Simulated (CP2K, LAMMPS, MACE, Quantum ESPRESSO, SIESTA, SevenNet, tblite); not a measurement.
# Bulk modulus two ways: amorphous 63GeO2-24PbO-13Al2O3 (mol %) (115 atoms), MACE MP-0b3 medium

The cell holds 115 atoms (24 Ge, 9 Pb, 10 Al and 72 O). Recipe: 115 atoms (24 Ge, 9 Sr, 10 Al, 72 O) placed at random at 3.86 g/cm³, melted at 5000 K for 10 ps at fixed volume with the Morse and Coulomb pair potential with partial charges (Pedone, Malavasi, Menziani, Cormack and Segre, J. Phys. Chem. B 110, 11780 (2006)). Quenched from 5000 K to 300 K at 30 K/ps and fixed volume, held 10 ps at zero pressure, then minimised at fixed cell. Then Sr was replaced by Pb and the cell scaled by 1.008 (the potential has no terms for the new elements, so the cell is a start for a DFT relaxation). Then the atoms were relaxed with MACE MP-0b3 medium in the fixed cell.

Calculated with MACE MP-0b3 medium: MACE MP-0b3 medium, trained on PBE(+U) plane-wave data, no dispersion term. The cell is scaled evenly by ±3 % in volume, and MACE MP-0b3 medium relaxes the atoms at each volume before the single point.

```
volume (Å³/atom)  energy less the middle row's (meV/atom)  pressure (GPa)
          14.499                                   -0.999           0.382
          14.948                                    0.000          -0.926
          15.396                                    1.585          -1.679
```

**Question.** Find the bulk modulus at the middle volume from the pressures and from the energies, and check the printed pressure against the slope of the energy (1 meV/Å³ = 0.16022 GPa).

**Working.**

The step is h = 0.4484 Å³. From pressures: B = −V dP/dV = 14.948 × (0.382 − (-1.679)) / (2 × 0.4484) = 34.3 GPa.

From energies: B = V d²E/dV² = 14.948 × (-0.999 + (1.585)) / 0.4484² = 43.58 meV/Å³ = 6.98 GPa.

Slope: P = −dE/dV = −(1.585 − (-0.999)) / (2 × 0.4484) = -2.88 meV/Å³ = -0.46 GPa, against -0.93 GPa printed.

The modulus from energies lies 80 % under that from pressures.

A central difference over ±3 % overstates P by about B(1 + B′)(0.03)²/6, some 0.03 GPa for B′ = 4, which is small against the gap found.

Limits: three points, a static cell at zero temperature, the cell shape held; the modulus is that at -0.9 GPa, not at zero pressure.

Measured cost of this study's runs, whether or not they are used above (Al10Ge24Pb9O72, 115 atoms), on shared hosts:

| program | run | hardware | runs | wall time |
| --- | --- | --- | --- | --- |
| LAMMPS | preparing the cell | 1 thread of Arm Neoverse V2 | 1 | 37 s |

[Logs are printed without paths, hosts, clocks, repeated set-up lines and the standing remarks that a program may print on its own settings, such as how far it seeks lower states.]

[Hosts, paths, dates, database ids (printed as entryN), source tags and the programs' standing remarks are cut or masked in the printed files.]

[This study's Quantum ESPRESSO runs used version 7.5.]
